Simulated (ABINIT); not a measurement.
# Optical response of RbCl

Wanted: where RbCl starts to absorb, how strongly, and its refractive index. The cell comes from an older database entry, whose edges can differ from later determinations, mostly by under a per cent.

Main program and level: ABINIT 10.8.3; DFT, PBE, plane waves with norm-conserving potentials (PseudoDojo 0.4.1), scalar-relativistic, independent-particle linear optical response without local fields.

The database entry behind the starting cell differs from later determinations by our own check (about 0.5 % short), so it need not match the best structure at ambient conditions.

### Step 1. Set-up

It takes space group Fm-3m (No. 225, cubic). Conventional cell: a = 6.548 Å, b = 6.548 Å, c = 6.548 Å, α = 90.00°, β = 90.00°, γ = 90.00°. Rb has 6 Cl at 3.27 Å nearest. Nearest to Cl lie 6 Rb at 3.27 Å. Farther neighbours and most contacts between anions are not listed.

### Step 2. Ground state, bands and velocity matrix elements

First the ground state: is it a metal or has it a gap?

This step: DFT, PBE, plane waves with norm-conserving potentials (PseudoDojo 0.4.1), scalar-relativistic, ground state, bands at fixed density and velocity matrix elements (ABINIT 10.8.3).

run.abi

```
# ground state, bands on a dense mesh, and the derivatives d/dk of the wave functions
ndtset 3

ngkpt1 6 6 6
shiftk1 0.0 0.0 0.0
tolvrs1 1.0d-12
nband1 12
prtden1 1

iscf2 -2
getden2 1
ngkpt2 9 9 9
shiftk2 0.0 0.0 0.0
kptopt2 1
nband2 32
nbdbuf2 4
tolwfr2 1.0d-14

optdriver3 8
wfk_task3 "wfk_ddk"
prtevk3 1
getwfk3 2
getden3 1
iscf3 -2
ngkpt3 9 9 9
shiftk3 0.0 0.0 0.0
kptopt3 1
nband3 32

nshiftk 1
occopt 3
tsmear 0.001837
ecut 35.0
nstep 80
iomode 3
chksymbreak 0
chkprim 0
chksymtnons 0
acell 3*1.0 Angstrom
rprim
  0.000000000000 3.274000000000 3.274000000000
  3.274000000000 0.000000000000 3.274000000000
  3.274000000000 3.274000000000 0.000000000000
natom 2
ntypat 2
znucl 37 17
typat 1 2
xred
  0.000000000000 0.000000000000 0.000000000000
  0.500000000000 0.500000000000 0.500000000000
pseudos "Rb.upf, Cl.upf"
```

Launch:

```
$ mpirun -n 4 abinit run.abi
```

Numbers of over 12 decimals in the logs are rounded to 6 here.

Log:

```text
DATASET    1 : space group Fm -3 m (#225); Bravais cF (face-center cubic)
 DATASET    2 : space group Fm -3 m (#225); Bravais cF (face-center cubic)
 DATASET    3 : space group Fm -3 m (#225); Bravais cF (face-center cubic)
            ngfft          48      48      48
                         0.11111    0.11111    0.05556    0.02778    0.11111    0.05556
                         0.01389    0.11111    0.11111    0.05556
                         0.03292    0.03292    0.03292    0.03292    0.03292    0.03292
                         0.01646    0.00823    0.03292    0.03292    0.03292    0.03292
                         0.01646    0.00823    0.03292    0.03292    0.01646    0.00823
                         0.01646    0.03292    0.06584    0.06584    0.03292    0.06584
                         0.06584    0.03292    0.03292    0.03292    0.03292
                         0.03292    0.03292    0.03292    0.03292    0.03292    0.03292
                         0.01646    0.00823    0.03292    0.03292    0.03292    0.03292
                         0.01646    0.00823    0.03292    0.03292    0.01646    0.00823
                         0.01646    0.03292    0.06584    0.06584    0.03292    0.06584
                         0.06584    0.03292    0.03292    0.03292    0.03292
== DATASET  1 ==================================================================
 Real(R)+Recip(G) space primitive vectors, cartesian coordinates (Bohr,Bohr^-1):
 R(1)=  0.0000000  6.1869633  6.1869633  G(1)= -0.0808151  0.0808151  0.0808151
 R(2)=  6.1869633  0.0000000  6.1869633  G(2)=  0.0808151 -0.0808151  0.0808151
 R(3)=  6.1869633  6.1869633  0.0000000  G(3)=  0.0808151  0.0808151 -0.0808151
 Unit cell volume ucvol=  4.7365554E+02 bohr^3
 Angles (23,13,12)=  6.00000000E+01  6.00000000E+01  6.00000000E+01 degrees
 getcut: wavevector=  0.0000  0.0000  0.0000  ngfft=  48  48  48
     iter   Etot(hartree)      deltaE(h)  residm     vres2
 ETOT  1  -43.588160572477    -4.359E+01 2.682E-02 2.167E+02
 ETOT  2  -43.615674734195    -2.751E-02 1.412E-02 1.890E+01
 ETOT  3  -43.617916753649    -2.242E-03 1.353E-02 1.947E+00
 ETOT  4  -43.617988493464    -7.174E-05 2.456E-03 8.190E-02
 ETOT  5  -43.617989887325    -1.394E-06 6.028E-04 3.229E-03
 ETOT  6  -43.617989958403    -7.108E-08 4.420E-04 2.082E-05
 ETOT  7  -43.617989959613    -1.210E-09 1.987E-04 2.407E-07
 ETOT  8  -43.617989959618    -4.853E-12 1.887E-04 4.870E-09
 ETOT  9  -43.617989959618    -1.279E-13 8.196E-05 4.497E-11
 ETOT 10  -43.617989959618     4.263E-14 7.793E-05 7.701E-13
 At SCF step   10       vres2   =  7.70E-13 < tolvrs=  1.00E-12 =>converged.
 Cartesian components of stress tensor (hartree/bohr^3)
  sigma(1 1)= -3.90995925E-05  sigma(3 2)=  0.00000000E+00
  sigma(2 2)= -3.90995925E-05  sigma(3 1)=  0.00000000E+00
  sigma(3 3)= -3.90995925E-05  sigma(2 1)=  0.00000000E+00
 Mean square residual over all n,k,spin=   13.178E-07; max=  77.931E-06
 Fermi (or HOMO) energy (hartree) =   0.04892   Average Vxc (hartree)=  -0.27770
 Eigenvalues (hartree) for nkpt=  16  k points:
 kpt#   1, nband= 12, wtk=  0.00463, kpt=  0.0000  0.0000  0.0000 (reduced coord)
  -0.92769   -0.49100   -0.34130   -0.34130   -0.34130   -0.04958   -0.04958   -0.04958
   0.13597    0.24428    0.24428    0.24428
   2.00000    2.00000    2.00000    2.00000    2.00000    2.00000    2.00000    2.00000
   0.00000    0.00000    0.00000    0.00000
kinetic             :  1.28916163780934E+01
hartree             :  7.83360246824889E+00
xc                  : -1.16027177420464E+01
Ewald energy        : -2.96324049971406E+01
psp_core            :  1.47220822244402E+00
local_psp           : -2.56938040814711E+01
non_local_psp       :  1.11350979225371E+00
internal            : -4.36179899596182E+01
'-kT*entropy'       :  1.25295289562740E-15
total_energy        : -4.36179899596182E+01
total_energy_eV     : -1.18690597206449E+03
 Cartesian components of stress tensor (hartree/bohr^3)
  sigma(1 1)= -3.90995925E-05  sigma(3 2)=  0.00000000E+00
  sigma(2 2)= -3.90995925E-05  sigma(3 1)=  0.00000000E+00
  sigma(3 3)= -3.90995925E-05  sigma(2 1)=  0.00000000E+00
-Cartesian components of stress tensor (GPa)         [Pressure=  1.1503E+00 GPa]
== DATASET  2 ==================================================================
 Real(R)+Recip(G) space primitive vectors, cartesian coordinates (Bohr,Bohr^-1):
 R(1)=  0.0000000  6.1869633  6.1869633  G(1)= -0.0808151  0.0808151  0.0808151
 R(2)=  6.1869633  0.0000000  6.1869633  G(2)=  0.0808151 -0.0808151  0.0808151
 R(3)=  6.1869633  6.1869633  0.0000000  G(3)=  0.0808151  0.0808151 -0.0808151
 Unit cell volume ucvol=  4.7365554E+02 bohr^3
 Angles (23,13,12)=  6.00000000E+01  6.00000000E+01  6.00000000E+01 degrees
 getcut: wavevector=  0.0000  0.0000  0.0000  ngfft=  48  48  48
 Mean square residual over all n,k,spin=   53.701E-16; max=  99.953E-16
 Eigenvalues (hartree) for nkpt=  35  k points:
 kpt#   1, nband= 32, wtk=  0.00137, kpt=  0.0000  0.0000  0.0000 (reduced coord)
  -0.92769   -0.49100   -0.34130   -0.34130   -0.34130   -0.04958   -0.04958   -0.04958
   0.13597    0.24428    0.24428    0.24428    0.28032    0.28032    0.39644    0.57017
   0.57017    0.57017    0.62628    0.62628    0.62628    0.67488    0.67488    0.67910
   0.67910    0.67910    0.79070    0.85040    0.85040    0.88224    0.88224    0.88225
== DATASET  3 ==================================================================
            ngfft          48      48      48
                         0.11111    0.11111    0.05556    0.02778    0.11111    0.05556
                         0.01389    0.11111    0.11111    0.05556
                         0.03292    0.03292    0.03292    0.03292    0.03292    0.03292
                         0.01646    0.00823    0.03292    0.03292    0.03292    0.03292
                         0.01646    0.00823    0.03292    0.03292    0.01646    0.00823
                         0.01646    0.03292    0.06584    0.06584    0.03292    0.06584
                         0.06584    0.03292    0.03292    0.03292    0.03292
                         0.03292    0.03292    0.03292    0.03292    0.03292    0.03292
                         0.01646    0.00823    0.03292    0.03292    0.03292    0.03292
                         0.01646    0.00823    0.03292    0.03292    0.01646    0.00823
                         0.01646    0.03292    0.06584    0.06584    0.03292    0.06584
                         0.06584    0.03292    0.03292    0.03292    0.03292
[shortened to cell, iterations, levels, energies and stress; the echo of variables, forces, comments, warnings and credits are left out]
```

Run time: 42 s. Hardware: 4 MPI ranks of Arm Neoverse V2, shared host; peak memory 0.12 GiB.

Numbers from this step:

- total energy: -43.62 Ha
- gap on the k-mesh: 5.049 eV
- direct gap on the mesh: 5.049 eV

There is a gap, 5.05 eV on this mesh (points off the mesh can give less), so no carriers' term is needed.

### Step 3. Optical response

The spectrum is a sum over vertical transitions between filled and empty bands at the fixed density, so many empty bands are needed.

This step: DFT, PBE, plane waves with norm-conserving potentials (PseudoDojo 0.4.1), scalar-relativistic, independent-particle linear optical response without local fields (ABINIT 10.8.3).

optic.abi

```
&FILES
 ddkfile_1 = 'runo_DS3_1_EVK.nc',
 ddkfile_2 = 'runo_DS3_2_EVK.nc',
 ddkfile_3 = 'runo_DS3_3_EVK.nc',
 wfkfile = 'runo_DS2_WFK.nc'
/
&PARAMETERS
 broadening = 0.001470,
 domega = 0.0014700,
 maxomega = 0.58799,
 scissor = 0.0,
 tolerance = 0.002,
 nband_sum = 28
/
&COMPUTATIONS
 num_lin_comp = 1,
 lin_comp = 11,
 num_nonlin_comp = 0,
 num_linel_comp = 0,
 num_nonlin2_comp = 0
/
```

Launch:

```
$ optic optic.abi
```

Log:

```text

 OPTIC has originally been developed by
 S. Sharma, J. K. Dewhurst and C. Ambrosch-Draxl, Phys. Rev. B 67, 165332 (2003), and
 S. Sharma and C. Ambrosch-Draxl, Physica Scripta T 109 (2004).

 rprimd(bohr)      =   0.00000   6.18696   6.18696
                       6.18696   0.00000   6.18696
                       6.18696   6.18696   0.00000
 natom             =       2
 nkpt,mband        =      35      32
 ecut              =  35.00000 Ha
 newocc: new Fermi energy is       0.022049 , with nelect=     16.000000, Number of bisection calls: 1
 Fermi level: 0.6000  (eV)

 fermie            =   0.02205 Ha   0.59999 eV
 Scissor shift     =   0.00000 Ha
 Tolerance on closeness to singularities     =   0.00200 Ha
 Smearing factor      =   0.00147 Ha
 Will use the antiresonant approximation (meaning that the antiresonant terms are neglected)
 Will not perform the bands decomposition
 linear coeffs to be calculated :
 11
 non-linear coeffs to be calculated :

 electronic part of electro-optic coeffs to be calculated :

 non-linear coeffs (V2) to be calculated :

 linear optic matrix elements will be printed :0
 optic : Call pmat2cart
 No scissor shift to be applied. Returning to main optic routine.
 optic : Call linopt
  linopt            1           1
 calculated the component:           1           1   of dielectric function
  with broadening:         (0.000000,1.46999999999999995E-003)
 and scissors shift:   0.000000
 energy window:   48.384394      eV   1.778094      Ha
 optic : Call nlinopt
 optic : Call linelop
 optic : Call nonlinopt

================================================================================

 Calculation completed.
-
program: optic
version: 10.8.3
start_datetime:
end_datetime:
overall_cpu_time:           0.1
overall_wall_time:           0.1
mpi_procs: 1
omp_threads: 1
...
```

The job ended after 0.58 s (1 thread; peak memory 0.05 GiB).

This step gave:

```
electronic dielectric constant ε∞, mean over x, y and z (by symmetry where fewer were run) : 2.598
centre of weight of the strongest loss peak in the window                                  : 11.54 eV
```

The Im ε, E ∥ x has structure finer than the step of the table below, so its rows give means over 0.5 eV, whole bins alone (the curve runs from 0.0400 to 15.9 eV). Peaks (eV: height): 7.60: 3.10, 7.88: 4.67, 9.44: 2.97, 9.84: 5.48, 10.00: 5.47, 10.60: 4.47, 15.48: 3.74.

Sum at mesh points, not converged in k; values under the direct gap are tails of Lorentzian lines. Im ε, E ∥ x against photon energy; means over each step:

```csv
photon energy (eV),"Im ε, E ∥ x"
0.5,6.8e-4
1.0,0.00140
1.5,0.00219
2.0,0.00310
2.5,0.00422
3.0,0.00566
3.5,0.00769
4.0,0.0109
4.5,0.0178
5.0,0.0826
5.5,0.429
6.0,0.775
6.5,1.27
7.0,1.80
7.5,2.55
8.0,3.28
8.5,1.82
9.0,1.17
9.5,2.35
10.0,4.16
10.5,3.36
11.0,2.15
11.5,1.01
12.0,0.782
12.5,0.929
13.0,0.895
13.5,1.11
14.0,0.863
14.5,1.05
15.0,2.59
15.5,3.40
```

The reflectivity at normal incidence, E ∥ x has structure finer than the step of the table below, so its rows give means over 0.5 eV, whole bins alone (the curve runs from 0.0400 to 15.9 eV). Peaks (eV: height): 9.84: 27.2, 10.00: 26.2, 10.16: 25.9, 10.80: 29.7, 11.20: 30.7, 11.40: 26.6, 15.80: 26.0.

Sum at mesh points, not converged in k. Reflectivity at normal incidence, E ∥ x against photon energy; means over each step:

photon energy (eV), reflectivity at normal incidence, E ∥ x (%) and a bar from the least value:
```
      0.5        5.5 ###
      1.0        5.6 ###
      1.5        5.7 ###
      2.0        5.8 ###
      2.5        6.0 ####
      3.0        6.2 ####
      3.5        6.6 ####
      4.0        7.1 #####
      4.5        7.8 ######
      5.0        9.0 ########
      5.5        9.9 ##########
      6.0       11.3 ############
      6.5       13.2 ###############
      7.0       13.3 ###############
      7.5       15.1 ##################
      8.0       17.5 ######################
      8.5        9.6 #########
      9.0        7.8 ######
      9.5       14.6 #################
     10.0       22.9 ##############################
     10.5       22.0 #############################
     11.0       22.8 ##############################
     11.5       14.3 #################
     12.0        4.1 #
     12.5        4.0 
     13.0        3.7 
     13.5        5.3 ##
     14.0        3.9 
     14.5        7.1 #####
     15.0       14.1 ################
     15.5       21.0 ###########################
```

The loss function −Im 1/ε at q → 0, E ∥ x has structure finer than the step of the table below, so its rows give means over 0.5 eV, whole bins alone (the curve runs from 0.0400 to 15.9 eV). Peaks (eV: height): 8.60: 0.445, 10.88: 0.600, 11.44: 1.37, 11.56: 1.10, 11.80: 0.869, 12.00: 0.805, 12.60: 0.490.

Sum at mesh points, not converged in k; values under the direct gap are tails of Lorentzian lines. Table of loss function −Im 1/ε at q → 0, E ∥ x by energy loss; means over each step:

```csv
energy loss (eV),"loss function −Im 1/ε at q → 0, E ∥ x"
0.5,1.0e-4
1.0,2.0e-4
1.5,3.1e-4
2.0,4.3e-4
2.5,5.7e-4
3.0,7.3e-4
3.5,9.4e-4
4.0,0.00123
4.5,0.00178
5.0,0.00679
5.5,0.0328
6.0,0.0498
6.5,0.0654
7.0,0.101
7.5,0.129
8.0,0.213
8.5,0.314
9.0,0.147
9.5,0.117
10.0,0.213
10.5,0.272
11.0,0.459
11.5,0.871
12.0,0.596
12.5,0.370
13.0,0.338
13.5,0.275
14.0,0.280
14.5,0.144
15.0,0.185
15.5,0.270
```

From ε follow the optical constants at some laser and lamp lines:

```csv
wavelength (nm),n,k,R (%),1/α
1064,1.62,0.001,5.6,166 µm
800,1.62,0.001,5.7,91 µm
532,1.64,0.001,5.9,37 µm
450,1.66,0.001,6.1,24 µm
405,1.67,0.002,6.3,18 µm
308,1.73,0.003,7.1,7.7 µm
248,1.87,0.027,9.2,719 nm
```

Below the direct gap, k and the depth come from the tails of the Lorentzian lines, not from transitions.

Rows near the edge hang on the gap, which this functional as a rule makes too small, and phonon-assisted absorption is left out.

### Step 4. Outcome

```
electronic dielectric constant ε∞, mean over x, y and z (by symmetry where fewer were run) (independent particles) : 2.60
centre of weight of the strongest loss peak in the window, first axis                                              : 11.5 eV
```

At this level (PBE, independent particles) RbCl has ε∞ = 2.60 and n = 1.62 at 1550 nm. On the mesh the gap is 5.05 eV and the least direct gap 5.05 eV. Excitons and phonon-assisted transitions are missing, and so are local fields; PBE gaps are as a rule too small, which pulls the onset down and ε∞ up. The sum runs over mesh points 0.18 Å⁻¹ apart with no interpolation, so peaks are partly noise of the mesh and static values carry its error.

[Logs are printed without paths, hosts, clocks, repeated set-up lines and the standing remarks that a program may print on its own settings, such as how far it seeks lower states.]

[Hosts, paths, dates, database ids (printed as entryN), source tags and the programs' standing remarks are cut or masked in the printed files.]
